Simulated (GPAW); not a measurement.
# Calculated records

```cif
data_mgte
_symmetry_space_group_name_H-M 'P6_3mc'
_symmetry_Int_Tables_number 186
_cell_length_a 4.5200
_cell_length_b 4.5200
_cell_length_c 7.3300
_cell_angle_alpha 90.000
_cell_angle_beta 90.000
_cell_angle_gamma 120.000
_cell_volume 129.69
loop_
_atom_site_label
_atom_site_type_symbol
_atom_site_symmetry_multiplicity
_atom_site_Wyckoff_symbol
_atom_site_fract_x
_atom_site_fract_y
_atom_site_fract_z
_atom_site_occupancy
Mg1 Mg 2 b 0.33333 0.66667 0.00000 1
Te1 Te 2 b 0.33333 0.66667 0.38500 1
_calc_subject 'A GW chain in GPAW: MgTe (P6_3mc)'
_calc_method 'DFT, PBE, plane waves, PAW (and 1 further level or step)'
_calc_program 'GPAW 26.7.0'
_calc_settings_of_one_run 'cutoff 450 eV, GPAW PAW setups 1.2.1 data release, 3×3×2 k-mesh, nbands 220'
_calc_cost '3 runs, 55 s in all on 4 MPI ranks of Arm Neoverse V2, shared host (the runs of this entry)'
_calc_notes 'The cell and positions come from the Crystallography Open Database and are kept as given unless a step says otherwise. Limits: no spin-orbit coupling. Bands and cutoff are finite, so the gap is not at the basis limit. The miss can reach some tenths of an eV and take either sign; the mesh is an error of its own. The 3×3×2 mesh is coarse for this cell, which bears on the long-range parts of exchange and screening.'
_calc_pbe_gap '2.57 eV, direct'
_calc_g0w0_gap_on_the_mesh '3.58 eV'
_calc_gw_settings '3×3×2 mesh, 97 bands, screening to 48 eV, Godby-Needs plasmon pole'
_calc_known_limits 'not at the basis limit; no spin-orbit coupling; coarse k mesh'
```

[Paths, hosts, dates, memory and timing lines, banners, echoed tables and standing remarks are left out of the program output.]

[Logs are printed without paths, hosts, clocks, repeated set-up lines and the standing remarks that a program may print on its own settings, such as how far it seeks lower states.]

[Runs of the session that timed out or met a known fault of the program may be left out.]

[Hosts, paths, dates, database ids (printed as entryN), source tags and the programs' standing remarks are cut or masked in the printed files.]
